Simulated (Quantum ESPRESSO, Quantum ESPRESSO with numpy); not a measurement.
Computed results, one entry a study.

```
Carriers in BN
1.0
     0.00000    3.25794    2.15567
     1.24663    0.00000    2.15567
     1.24663    3.25794    0.00000
B N
1 1
Direct
  0.00013 0.00013 0.99987
  0.66657 0.66657 0.33343
# method: DFT LDA, scalar-relativistic, plane waves, GBRV ultrasoft pseudopotentials
# program: Quantum ESPRESSO 7.5 and Quantum ESPRESSO with numpy post-processing
# settings of one run: cutoff 45 Ry, 10×10×10 k-mesh, fixed occupations, SCF threshold 1.00e-11 Ry
# cost: 8 runs, 62 s in all on 4 MPI ranks of Intel Xeon Platinum 8488C (Sapphire Rapids), shared host (the runs of this entry)
# notes: Semilocal functionals usually give gaps that are too small, and light masses that are too light along with them.
# gap: 3.221 eV, indirect
# valence-band maximum: k = (0.5, 0.37, -0.13)
# conduction-band minimum: T
# electron masses (mₑ): 0.21, 0.739, 2.28
# hole masses (mₑ): 0.649, 0.786, 1.83
# hole valleys: 2
# Seebeck coefficient at 300 K, p-type 1e19 cm⁻³ (x, y, z): 366, 364, 368 µV/K
```

[Launcher and loader lines and one remark on files are left out of these logs.]

[Logs are printed without paths, hosts, clocks, repeated set-up lines and the standing remarks that a program may print on its own settings, such as how far it seeks lower states.]

[Hosts, paths, dates, database ids (printed as entryN), source tags and the programs' standing remarks are cut or masked in the printed files.]
